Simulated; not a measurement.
## ZrO2 (Cubic zirconia, Fm-3m) under biaxial strain in the (001) plane

Aim: how do the optical modes of ZrO2 (Cubic zirconia, Fm-3m) shift and split under this strain?

Program: an electronic-structure code. Level of theory: DFT LDA, scalar-relativistic, plane waves, PAW; PAW set soft_1. Results are calculated unless marked as measured.

Report form: the programs' logs are mostly left out.

The database entry behind the starting cell differs from later determinations by our own check (about 0.5 % short), so it need not match the best structure at ambient conditions.

## 1. Starting point

The structure is cubic, space group Fm-3m (No. 225). Conventional cell: a = 5.070 Å, b = 5.070 Å, c = 5.070 Å, α = 90.00°, β = 90.00°, γ = 90.00°. Nearest to O lie 4 Zr at 2.20 Å. Nearest to Zr lie 8 O at 2.20 Å. Farther neighbours and most contacts between anions are not listed.

Coordinates:

```cif
data_structure
_symmetry_space_group_name_H-M 'Fm-3m'
_symmetry_Int_Tables_number 225
_cell_length_a 5.0700
_cell_length_b 5.0700
_cell_length_c 5.0700
_cell_angle_alpha 90.000
_cell_angle_beta 90.000
_cell_angle_gamma 90.000
_cell_volume 130.32
loop_
_atom_site_label
_atom_site_type_symbol
_atom_site_symmetry_multiplicity
_atom_site_Wyckoff_symbol
_atom_site_fract_x
_atom_site_fract_y
_atom_site_fract_z
_atom_site_occupancy
O1 O 8 c 0.25000 0.75000 0.75000 1
Zr1 Zr 4 a 0.00000 0.00000 0.00000 1
```

## 2. Relaxation

The cell and atoms are relaxed, since residual forces and stress would shift the frequencies.

input.yaml reads:

```yaml
crystal:
  lattice:
    - [0.0, 2.535, 2.535]
    - [2.535, 0.0, 2.535]
    - [2.535, 2.535, 0.0]
  atoms:
    - { symbol: O, position: [0.25, 0.25, 0.25] }
    - { symbol: O, position: [0.75, 0.75, 0.75] }
    - { symbol: Zr, position: [0.0, 0.0, 0.0] }
kpoints:
  mp_grid: { grid: [8, 8, 8] }
hamiltonian:
  xc: lda
  pseudopotentials: { kind: paw, paw: { folder: soft_1 }, xc_functional: pbe }
scf:
  occupations: { method: gaussian, width: 0.02 }
output:
  forces: true
  stress: true
  eigenvalues: true
relax:
  adjacent_minimum: "off"
  f_tol: 0.005
  max_steps: 80
  cell: { stress_tol: 0.05 }
```

Launch:

```sh
dft run input.yaml --threads 4 --pin off --max-ram 10240MiB --backend cpu --events-out ev --progress --plain --runs-dir out
```

Run time: 13 s. Hardware: 4 threads of Intel Xeon at 2.50GHz (Skylake/Cascade Lake), shared host; peak memory 0.32 GiB; 17 s of CPU time.

Step by step:

| step | energy less that of the first step (eV) | largest force component (eV/Å) | pressure (GPa) | volume (Å³) |
| --- | --- | --- | --- | --- |
| 1 | 0.0000 | 0.0000 | -6.63 | 32.58 |
| 2 | -0.0205 | 0.0000 | 1.36 | 31.61 |
| 3 | -0.0205 | 0.0000 | -0.05 | 31.77 |
| 4 | -0.0205 | 0.0000 | 0.00 | 31.77 |
| 5* | -0.0178 | 0.0000 | -0.16 | 31.77 |
| 6 | -0.0179 | 0.0000 | 0.00 | 31.75 |
| 7* | -0.0178 | 0.0000 | 0.00 | 31.75 |

Relaxation steps marked * repeat the geometry before them on a plane-wave basis chosen anew for their cell, so energy and pressure can jump there.

Forces are held to the 48 operations that the run works with; a distortion that breaks them can't arise in this run.

| conventional cell, symmetrised | before | after | change |
| --- | --- | --- | --- |
| a (Å) | 5.070 | 5.026 | -0.9 % |
| b (Å) | 5.070 | 5.026 | -0.9 % |
| c (Å) | 5.070 | 5.026 | -0.9 % |
| volume (Å³/atom) | 10.86 | 10.58 | -2.6 % |

The relaxed structure:

```xyz
3
Lattice="0.0000 2.5132 2.5132 2.5132 0.0000 2.5132 2.5132 2.5132 0.0000" Properties=species:S:1:pos:R:3 pbc="T T T"
O     1.2566    1.2566    1.2566
O     3.7699    3.7699    3.7699
Zr    0.0000    0.0000    0.0000
```

Numbers from this step:

```
pressure          : -0.003860 GPa
gap on the k-mesh : 3.351 eV
volume per atom   : 10.58 Å³
```

In this step the volume went from 10.86 to 10.58 Å³/atom.

## 3. Tight relaxation

Phonons need small forces and stress, so the relaxation is finished with tight tolerances on 8×8×8 k points.

input.yaml, the sections that differ from step 2:

```yaml
crystal:
  lattice:
    - [0.0, 2.5132368733, 2.5132368733]
    - [2.5132368733, 0.0, 2.5132368733]
    - [2.5132368733, 2.5132368733, 0.0]
  atoms:
    - { symbol: O, position: [0.25, 0.25, 0.25] }
    - { symbol: O, position: [0.75, 0.75, 0.75] }
    - { symbol: Zr, position: [0.0, 0.0, 0.0] }
scf:
  occupations: { method: fixed }
relax:
  adjacent_minimum: "off"
  f_tol: 0.001
  max_steps: 60
  cell: { stress_tol: 0.01 }
# kpoints, hamiltonian, output: as in step 2
```

The job ended after 4.2 s (4 threads; peak memory 0.31 GiB).

Little changed from the start: no atom moved by 0.005 Å and no cell edge by 0.1 %.

This step gave:

```yaml
pressure: -0.003865 GPa
```

The forces vanish by symmetry and the pressure is -0.004 GPa, within the tolerances set. The cell now holds 10.58 Å³/atom.

## 4. Zone-centre response at rest

The modes at rest are the reference of the series, and the response to a field gives the dielectric tensor and the Born charges.

input.yaml: that of step 3 with these lines changed.

```diff
@@ -17,9 +17,6 @@
 output:
-  forces: true
-  stress: true
   eigenvalues: true
-relax:
-  adjacent_minimum: "off"
-  f_tol: 0.001
-  max_steps: 60
-  cell: { stress_tol: 0.01 }
+phonons:
+  method: dfpt
+  dielectric: true
+  rigid_motions: translations
```

The job ended after 23 s (4 threads; peak memory 0.49 GiB; 46 s of CPU time).

Numbers from this step:

```
sum-rule residual before enforcement                    : 1.11e-4 eV/Å²
miss of the charge sum rule                             : 1.58e-6 e
point group                                             : m-3m
highest optical mode at the zone centre (no LO-TO term) : 580.3 cm⁻¹
lowest optical zone-centre mode                         : 262.4 cm⁻¹
mean high-frequency dielectric constant                 : 5.801
largest Born charge (third of the trace)                : 5.743 e
mean static dielectric constant                         : 37.14
top of the zone-centre spectrum with the field          : 664.0 cm⁻¹
```

Without the LO-TO term. Patterns of degenerate modes are one choice out of their space. Modes at Γ, with each element's share of the kinetic energy:

| mode | frequency (cm⁻¹) | symmetry | O % | Zr % |
| --- | --- | --- | --- | --- |
| 1 | 0.0 | acoustic | 26 | 74 |
| 2 | 0.0 | acoustic | 26 | 74 |
| 3 | 0.0 | acoustic | 26 | 74 |
| 4 | 262.4 | T1u | 74 | 26 |
| 5 | 262.4 | T1u | 74 | 26 |
| 6 | 262.4 | T1u | 74 | 26 |
| 7 | 580.3 | T2g | 100 | 0 |
| 8 | 580.3 | T2g | 100 | 0 |
| 9 | 580.3 | T2g | 100 | 0 |

Displacements in mode 6 (262.4 cm⁻¹), the largest set to 1:
```
O1  -0.08  0.28  1.00
O2  -0.08  0.28  1.00
Zr3  0.03 -0.10 -0.35
```

Displacements in mode 9 (580.3 cm⁻¹), the largest set to 1:
```
O1   0.00 -0.21  1.00
O2   0.00  0.21 -1.00
Zr3  0.00  0.00  0.00
```

Optical modes at the zone centre, without and with the macroscopic field of the longitudinal modes; each column is sorted by frequency, so a row need not hold one and the same mode. Modes with and without the field, by row:

| rank among optical modes | no field (cm⁻¹) | q along (1, 0, 0) (cm⁻¹) |
| --- | --- | --- |
| 1 | 262.4 | 262.4 |
| 2 | 262.4 | 262.4 |
| 3 | 262.4 | 580.3 |
| 4 | 580.3 | 580.3 |
| 5 | 580.3 | 580.3 |
| 6 | 580.3 | 664 |

Born charge (rows field, columns displacement) (e), principal values of the symmetric part by kind of site:

| atom | atoms with these values | low | middle | high | mean |
| --- | --- | --- | --- | --- | --- |
| O1 | 2 | -2.87 | -2.87 | -2.87 | -2.87 |
| Zr3 | 1 | 5.74 | 5.74 | 5.74 | 5.74 |

In full for O1:

```
-2.87  0.00  0.00
 0.00 -2.87  0.00
 0.00  0.00 -2.87
```

High-frequency dielectric tensor:

```
5.80 0.00 0.00
0.00 5.80 0.00
0.00 0.00 5.80
```

Static dielectric tensor (ions relaxed, fixed cell):

```
37.14  0.00  0.00
 0.00 37.14  0.00
 0.00  0.00 37.14
```

Transverse modes. Lines of the infrared spectrum (strongest = 100):

| position (cm⁻¹) | label | relative intensity |
| --- | --- | --- |
| 262 | T1u | 100 |
| 580 | T2g | 0.0 |

Before it was imposed, the acoustic sum rule was missed by 1.1e-4 eV/Å² and the charge sum rule by 1.6e-6 e. Small misses are needed for a sound result but don't prove that mesh and cutoff are converged. The lowest optical mode is real, 262 cm⁻¹.

## 5. A member of the series: biaxial strain of +4 % in the (001) plane

The cell takes a biaxial strain of +4 % in the (001) plane. The strained lengths are held, while the rest of the cell and the atoms relax.

input.yaml, the sections that differ from step 4:

```yaml
crystal:
  lattice:
    - [0.0, 2.6137663481, 2.4854025015]
    - [2.6137663481, 0.0, 2.4854025015]
    - [2.6137663481, 2.6137663481, 0.0]
  atoms:
    - { symbol: O, position: [0.25, 0.25, 0.25] }
    - { symbol: O, position: [0.75, 0.75, 0.75] }
    - { symbol: Zr, position: [0.0, 0.0, 0.0] }
  conventional_axes: [[-1, 1, 1], [1, -1, 1], [1, 1, -1]]
output:
  forces: true
  stress: true
  eigenvalues: true
relax:
  adjacent_minimum: "off"
  f_tol: 0.001
  max_steps: 60
  cell: { stress_tol: 0.01, fix: [a, b, gamma] }
# kpoints, hamiltonian, scf: as in step 4
# phonons: removed
```

Wall time 14 s (4 threads); peak memory 0.35 GiB; 26 s of CPU time.

The steps of the relaxation:

| step | energy less that of the first step (eV) | largest force component (eV/Å) | pressure (GPa) | volume (Å³) |
| --- | --- | --- | --- | --- |
| 1 | 0.0000 | 0.0000 | -15.68 | 33.96 |
| 2 | -0.0009 | 0.0000 | -14.40 | 33.76 |
| 3 | -0.0010 | 0.0000 | -15.00 | 33.85 |
| 4* | -0.0005 | 0.0000 | -15.02 | 33.85 |
| 5 | -0.0006 | 0.0000 | -15.00 | 33.85 |
| 6* | -0.0005 | 0.0000 | -15.00 | 33.85 |

Relaxation steps marked * repeat the geometry before them on a plane-wave basis chosen anew for their cell, so energy and pressure can jump there.

The run keeps the 16 symmetry operations that it works with, so distortions that break them were not tested.

| conventional cell, symmetrised | before | after | change |
| --- | --- | --- | --- |
| a (Å) | 3.696 | 3.696 | -0.0 % |
| b (Å) | 3.696 | 3.696 | -0.0 % |
| c (Å) | 4.971 | 4.955 | -0.3 % |
| volume (Å³/atom) | 11.32 | 11.28 | -0.3 % |

The relaxed structure:

```
O Zr
1.0
     0.00000    2.61377    2.47740
     2.61377    0.00000    2.47740
     2.61377    2.61377    0.00000
O Zr
2 1
Direct
  0.25000 0.25000 0.25000
  0.75000 0.75000 0.75000
  0.00000 0.00000 0.00000
```

This step gave:

* pressure: -15.00 GPa
* gap on the k-mesh: 2.521 eV
* volume per atom: 11.28 Å³

The forces vanish by symmetry.

The cell shrank by 0.3 % in volume.

## 6. Modes of this member: biaxial strain of +4 % in the (001) plane

The zone-centre modes follow for biaxial strain of +4 % in the (001) plane, with the response to a field.

input.yaml, the sections that differ from step 5:

```yaml
crystal:
  lattice:
    - [0.0, 2.6137663481, 2.4773994045]
    - [2.6137663481, 0.0, 2.4773994045]
    - [2.6137663481, 2.6137663481, 0.0]
  atoms:
    - { symbol: O, position: [0.25, 0.25, 0.25] }
    - { symbol: O, position: [0.75, 0.75, 0.75] }
    - { symbol: Zr, position: [0.0, 0.0, 0.0] }
output:
  eigenvalues: true
phonons:
  method: dfpt
  dielectric: true
  rigid_motions: translations
# kpoints, hamiltonian, scf: as in step 5
# relax: removed
```

It took 2 min on 4 threads; peak memory 0.82 GiB.

This step gave:

```yaml
sum_rule_residual_before_enforcement: 3.81e-4 eV/Å²
miss_of_the_charge_sum_rule: 8.15e-4 e
estimated_error_of_the_dielectric_tensor: 0.01608
estimated_error_of_the_born_charges: 0.01943 e
point_group: 4/mmm
highest_optical_mode_at_the_zone_centre_no_lo_to_term: 583.8 cm⁻¹
lowest_optical_zone_centre_mode: 174.0 cm⁻¹
mean_high_frequency_dielectric_constant: 5.929
largest_born_charge_third_of_the_trace: 5.744 e
mean_static_dielectric_constant: 69.91
top_of_the_zone_centre_spectrum_with_the_field: 615.1 cm⁻¹
```

Without the LO-TO term. Patterns of degenerate modes are one choice out of their space. The modes at Γ (shares of kinetic energy by element, %):

| mode | frequency (cm⁻¹) | symmetry | O % | Zr % |
| --- | --- | --- | --- | --- |
| 1 | 0.0 | acoustic | 26 | 74 |
| 2 | 0.0 | acoustic | 26 | 74 |
| 3 | 0.0 | acoustic | 26 | 74 |
| 4 | 174.0 | Eu | 74 | 26 |
| 5 | 174.0 | Eu | 74 | 26 |
| 6 | 187.9 | A2u | 74 | 26 |
| 7 | 491.3 | Eg | 100 | 0 |
| 8 | 491.3 | Eg | 100 | 0 |
| 9 | 583.8 | B1g | 100 | 0 |

Displacements in mode 4 (174.0 cm⁻¹), the largest set to 1:
```
O1   1.00 -0.86  0.00
O2   1.00 -0.86  0.00
Zr3 -0.35  0.30  0.00
```

Displacements in mode 7 (491.3 cm⁻¹), the largest set to 1:
```
O1   0.00 -1.00  0.00
O2   0.00  1.00  0.00
Zr3  0.00  0.00  0.00
```

Transverse modes. Lines of the infrared spectrum (strongest = 100):

| position (cm⁻¹) | label | relative intensity |
| --- | --- | --- |
| 174 | Eu | 100 |
| 188 | A2u | 44 |
| 491 | Eg | 0.0 |
| 584 | B1g | 0.0 |

Without the LO-TO term the lowest optical mode is real, 174 cm⁻¹, and the highest lies at 583.8 cm⁻¹.

For the mean high-frequency dielectric constant, step 4 gave 5.80; this run, with strain 4 %, gives 5.93 (+2 %).

## 7. Relaxation of a member: biaxial strain of -4 % in the (001) plane

The cell takes a biaxial strain of -4 % in the (001) plane. The strained lengths are held, while the rest of the cell and the atoms relax.

input.yaml, the sections that differ from step 6:

```yaml
crystal:
  lattice:
    - [0.0, 2.4127073985, 2.5468795384]
    - [2.4127073985, 0.0, 2.5468795384]
    - [2.4127073985, 2.4127073985, 0.0]
  atoms:
    - { symbol: O, position: [0.25, 0.25, 0.25] }
    - { symbol: O, position: [0.75, 0.75, 0.75] }
    - { symbol: Zr, position: [0.0, 0.0, 0.0] }
  conventional_axes: [[-1, 1, 1], [1, -1, 1], [1, 1, -1]]
output:
  forces: true
  stress: true
  eigenvalues: true
relax:
  adjacent_minimum: "off"
  f_tol: 0.001
  max_steps: 60
  cell: { stress_tol: 0.01, fix: [a, b, gamma] }
# kpoints, hamiltonian, scf: as in step 6
# phonons: removed
```

It took 17 s on 4 threads; peak memory 0.34 GiB.

The steps of the relaxation:

| step | energy less that of the first step (eV) | largest force component (eV/Å) | pressure (GPa) | volume (Å³) |
| --- | --- | --- | --- | --- |
| 1 | 0.0000 | 0.0000 | 21.41 | 29.65 |
| 2 | -0.0003 | 0.0000 | 18.94 | 29.86 |
| 3 | -0.0009 | 0.0000 | 19.69 | 29.80 |
| 4 | -0.0009 | 0.0000 | 19.70 | 29.79 |
| 5* | -0.0014 | 0.0000 | 19.73 | 29.79 |
| 6 | -0.0014 | 0.0000 | 19.70 | 29.80 |
| 7* | -0.0014 | 0.0000 | 19.70 | 29.80 |

Relaxation steps marked * repeat the geometry before them on a plane-wave basis chosen anew for their cell, so energy and pressure can jump there.

Forces are held to the 16 operations that the run works with; a distortion that breaks them can't arise in this run.

| conventional cell, symmetrised | before | after | change |
| --- | --- | --- | --- |
| a (Å) | 3.412 | 3.412 | +0.0 % |
| b (Å) | 3.412 | 3.412 | +0.0 % |
| c (Å) | 5.094 | 5.119 | +0.5 % |
| volume (Å³/atom) | 9.88 | 9.93 | +0.5 % |

Final coordinates:

```xyz
3
Lattice="0.0000 2.4127 2.5594 2.4127 0.0000 2.5594 2.4127 2.4127 0.0000" Properties=species:S:1:pos:R:3 pbc="T T T"
O     1.2064    1.2064    1.2797
O     3.6191    3.6191    3.8391
Zr    0.0000    0.0000    0.0000
```

Numbers from this step:

```yaml
pressure: 19.70 GPa
gap_on_the_k_mesh: 2.798 eV
volume_per_atom: 9.932 Å³
```

The forces vanish by symmetry.

(Continued in part 2 of 2.)

[Logs are printed without paths, hosts, clocks, repeated set-up lines and the standing remarks that a program may print on its own settings, such as how far it seeks lower states.]

[Hosts, paths, dates, database ids (printed as entryN), source tags and the programs' standing remarks are cut or masked in the printed files.]
